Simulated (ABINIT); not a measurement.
# RbH (Fm-3m): a self-consistent loop beyond G0W0, cycle by cycle, part 2 of 2

Wanted: G0W0 and self-consistent gaps of RbH (Fm-3m), with the cost of the cycles.

ABINIT 10.8.3; LDA and many-body steps on it, plane waves. Known limits of the many-body steps: not at the basis limit; no spin-orbit coupling.

So far. Step 11 (evGW, cycle 1): Against G0W0 in ABINIT (4×4×4 mesh, 55 bands, screening to 106.1 eV, Godby-Needs plasmon pole), the gap moves by +1.092 eV. Step 14 (evGW, cycle 2): Against the cycle before, the gap moves by +0.100 eV.

The database entry behind the starting cell differs from later determinations by our own check (0.1 to 0.3 % short, probably kX units), so it need not match the best structure at ambient conditions.

**17. evGW, cycle 3**

This step: evGW on LDA, plane waves, norm-conserving pseudopotentials.

run.abi

```
acell 3*1.0 Angstrom
rprim 
  0.000000000000 3.018500000000 3.018500000000
  3.018500000000 0.000000000000 3.018500000000
  3.018500000000 3.018500000000 0.000000000000
ntypat 2
znucl 37 1
natom 2
typat 1 2
xred 
  0.000000000000 0.000000000000 0.000000000000
  0.500000000000 0.500000000000 0.500000000000
pp_dirpath "pseudos"
pseudos "Rb.upf, H.upf"
ecut 31
ngkpt 4 4 4
nshiftk 1
shiftk 0 0 0
kptopt 1
chksymbreak 0
istwfk *1
occopt 1
irdwfk 1
optdriver 4
nband 55
gwcalctyp 10
ecutsigx 31
symsigma 1
nkptgw 8
kptgw 
  0.0000000000 0.0000000000 0.0000000000
  0.2500000000 0.0000000000 0.0000000000
  0.5000000000 0.0000000000 0.0000000000
  0.2500000000 0.2500000000 0.0000000000
  0.5000000000 0.2500000000 0.0000000000
  -0.2500000000 0.2500000000 0.0000000000
  0.5000000000 0.5000000000 0.0000000000
  -0.2500000000 0.5000000000 0.2500000000
bdgw 
  1 11
  1 11
  1 11
  1 11
  1 11
  1 11
  1 11
  1 11
ecuteps 3.9
irdscr 1
ppmodel 1
irdqps 1
indata_prefix "in"
outdata_prefix "out"
tmpdata_prefix "tmp"
```

Started as:

```sh
$ OMP_NUM_THREADS=1 mpirun -n 4 abinit run.abi > log
```

The job ended after 31 s (4 MPI ranks of Arm Neoverse V1, shared host; peak memory 1.1 GiB).

This step gave:

| Quantity | Value |
| --- | --- |
| quasiparticle gap on the mesh | 6.215 eV |
| gap of the density functional on the mesh | 2.536 eV |
| k of the valence top | 0.5, 0, 0 |
| k of the conduction bottom | 0.5, 0, 0 |
| least direct quasiparticle gap on the computed points | 6.215 eV |

Against the cycle before, the gap moves by +0.014 eV.

**18. Screening, 4×4×4 mesh, 55 bands, screening to 106.1 eV**

This step: RPA screening on LDA, plane waves, norm-conserving pseudopotentials.

run.abi

```
acell 3*1.0 Angstrom
rprim 
  0.000000000000 3.018500000000 3.018500000000
  3.018500000000 0.000000000000 3.018500000000
  3.018500000000 3.018500000000 0.000000000000
ntypat 2
znucl 37 1
natom 2
typat 1 2
xred 
  0.000000000000 0.000000000000 0.000000000000
  0.500000000000 0.500000000000 0.500000000000
pp_dirpath "pseudos"
pseudos "Rb.upf, H.upf"
ecut 31
ngkpt 4 4 4
nshiftk 1
shiftk 0 0 0
kptopt 1
chksymbreak 0
istwfk *1
occopt 1
irdwfk 1
optdriver 3
nband 55
ecuteps 3.9
inclvkb 2
awtr 1
symchi 1
gwcalctyp 10
mbpt_sciss 3.794 eV
nqptdm 1
qptdm 
  0 0 0
indata_prefix "in"
outdata_prefix "out"
tmpdata_prefix "tmp"
```

Wall time 2.7 s (4 MPI ranks); peak memory 0.14 GiB; 10 s of CPU time.

This step gave:

| Item | Value |
| --- | --- |
| ε∞ with local fields, on this mesh, along the program's q direction | 2.186 |
| the same without local fields | 2.407 |
| plasma frequency | 15.83 eV |
| plane waves in the screening matrix | 137 |

This screening uses the functional's bands under a rigid shift, the mean opening of the cycle before.

**19. Screening, 4×4×4 mesh, 55 bands, screening to 106.1 eV**

This step: RPA screening on LDA from quasiparticle energies, plane waves, norm-conserving pseudopotentials.

Changes to run.abi since step 18:

```diff
@@ -29,7 +29,13 @@
 symchi 1
+irdqps 1
 gwcalctyp 10
-mbpt_sciss 3.794 eV
-nqptdm 1
+nqptdm 7
 qptdm 
-  0 0 0
+  0.2500000000 0.0000000000 0.0000000000
+  0.5000000000 0.0000000000 0.0000000000
+  0.2500000000 0.2500000000 0.0000000000
+  0.5000000000 0.2500000000 0.0000000000
+  -0.2500000000 0.2500000000 0.0000000000
+  0.5000000000 0.5000000000 0.0000000000
+  -0.2500000000 0.5000000000 0.2500000000
 indata_prefix "in"
```

mrgscr.stdin

```
2
merged
q0_SCR
out_SCR
1
```

Started as:

```sh
$ OMP_NUM_THREADS=1 mpirun -n 4 abinit run.abi > log; mrgscr < mrgscr.stdin
```

Elapsed: 5.7 s, on 4 MPI ranks; peak memory 0.49 GiB.

This step gave:

* plasma frequency: 15.83 eV
* plane waves in the screening matrix: 137

This screening reads the quasiparticle levels of the cycle before.

**20. evGW, cycle 4**

This step: evGW on LDA, plane waves, norm-conserving pseudopotentials.

Changes to run.abi since step 19:

```diff
@@ -23,12 +23,10 @@
 irdwfk 1
-optdriver 3
+optdriver 4
 nband 55
-ecuteps 3.9
-inclvkb 2
-awtr 1
-symchi 1
-irdqps 1
 gwcalctyp 10
-nqptdm 7
-qptdm 
+ecutsigx 31
+symsigma 1
+nkptgw 8
+kptgw 
+  0.0000000000 0.0000000000 0.0000000000
   0.2500000000 0.0000000000 0.0000000000
@@ -40,2 +38,15 @@
   -0.2500000000 0.5000000000 0.2500000000
+bdgw 
+  1 11
+  1 11
+  1 11
+  1 11
+  1 11
+  1 11
+  1 11
+  1 11
+ecuteps 3.9
+irdscr 1
+ppmodel 1
+irdqps 1
 indata_prefix "in"
```

Started as:

```sh
$ OMP_NUM_THREADS=1 mpirun -n 4 abinit run.abi > log
```

The job ended after 31 s (4 MPI ranks; peak memory 1.1 GiB).

This step gave:

| Quantity | Value |
| --- | --- |
| quasiparticle gap on the mesh | 6.218 eV |
| gap of the density functional on the mesh | 2.536 eV |
| k of the valence top | 0.5, 0, 0 |
| k of the conduction bottom | 0.5, 0, 0 |
| least direct quasiparticle gap on the computed points | 6.218 eV |

Against the cycle before, the gap moves by +0.003 eV.

**21. Side by side**

Times are wall times on 4 MPI ranks of Arm Neoverse V1, shared host, good to a factor of about two. A run's time includes the screening step that it read.

```tsv
run	mesh	bands	screening cutoff (eV)	DFT gap (eV)	gap on the mesh (eV)	direct (eV)	ε∞ used	time
G0W0	4×4×4	55	106.1	2.536	5.009	5.009	2.90	12 s
evGW0, cycle 1	4×4×4	55	106.1	2.536	5.615	5.615	2.90	39 s
evGW0, cycle 2	4×4×4	55	106.1	2.536	5.404	5.404	2.90	39 s
evGW0, cycle 3	4×4×4	55	106.1	2.536	5.418	5.418	2.90	39 s
evGW0, cycle 4	4×4×4	55	106.1	2.536	5.417	5.417	2.90	39 s
evGW, cycle 1	4×4×4	55	106.1	2.536	6.101	6.101	2.29	41 s
evGW, cycle 2	4×4×4	55	106.1	2.536	6.201	6.201	2.20	41 s
evGW, cycle 3	4×4×4	55	106.1	2.536	6.215	6.215	2.19	40 s
evGW, cycle 4	4×4×4	55	106.1	2.536	6.218	6.218	2.19	40 s
```

**22. Outcome**

```json
{
 "G0W0": "5.009 eV",
 "evGW0, cycle 1": "5.615 eV",
 "evGW0, cycle 2": "5.404 eV",
 "evGW0, cycle 3": "5.418 eV",
 "evGW0, cycle 4": "5.417 eV",
 "evGW, cycle 1": "6.101 eV",
 "evGW, cycle 2": "6.201 eV",
 "evGW, cycle 3": "6.215 eV",
 "evGW, cycle 4": "6.218 eV",
 "known limits": "not at the basis limit; no spin-orbit coupling"
}
```

**Reading.** Only the bands that the input lists are updated; the others, empty or deep, keep the functional's energies or take a rigid shift. The evGW loop starts from the last levels of evGW0, so its cycles and time come on top of those. evGW0 ends at 5.42 eV, +0.41 eV from G0W0, after 4 cycles that took 2.2 min beside the first screening; the last moved the gap by 0.001 eV. evGW ends at 6.22 eV, +1.21 eV from G0W0, after 4 cycles that took 2.7 min beside the first screening; the last moved the gap by 0.003 eV. The first cycle of evGW0 takes the full correction, without the factor Z, so it overshoots the one-shot value. Bands and cutoff are finite, so the gap is not at the basis limit. The miss can reach some tenths of an eV and take either sign; the mesh is an error of its own. In the updated screening the q = 0 part is built from Kohn-Sham bands under a rigid shift, the other q from the quasiparticle levels. The many-body steps are scalar-relativistic: spin-orbit coupling is not in them.

[Paths, hosts, dates, memory and timing lines, banners, echoed tables and standing remarks are left out of the program output.]

[Logs are printed without paths, hosts, clocks, repeated set-up lines and the standing remarks that a program may print on its own settings, such as how far it seeks lower states.]

[Runs of the session that timed out or met a known fault of the program may be left out.]

[Hosts, paths, dates, database ids (printed as entryN), source tags and the programs' standing remarks are cut or masked in the printed files.]

[G0W0 gaps are taken among the corrected bands and points alone; a level outside them can change the order at an edge.]

[Where the unnamed code stands beside ABINIT at settings called matched, ABINIT's density can come from a denser mesh and the files from another edition; pairs whose starting gaps differed by over 0.03 eV were left out, so agreement reads better than it is.]
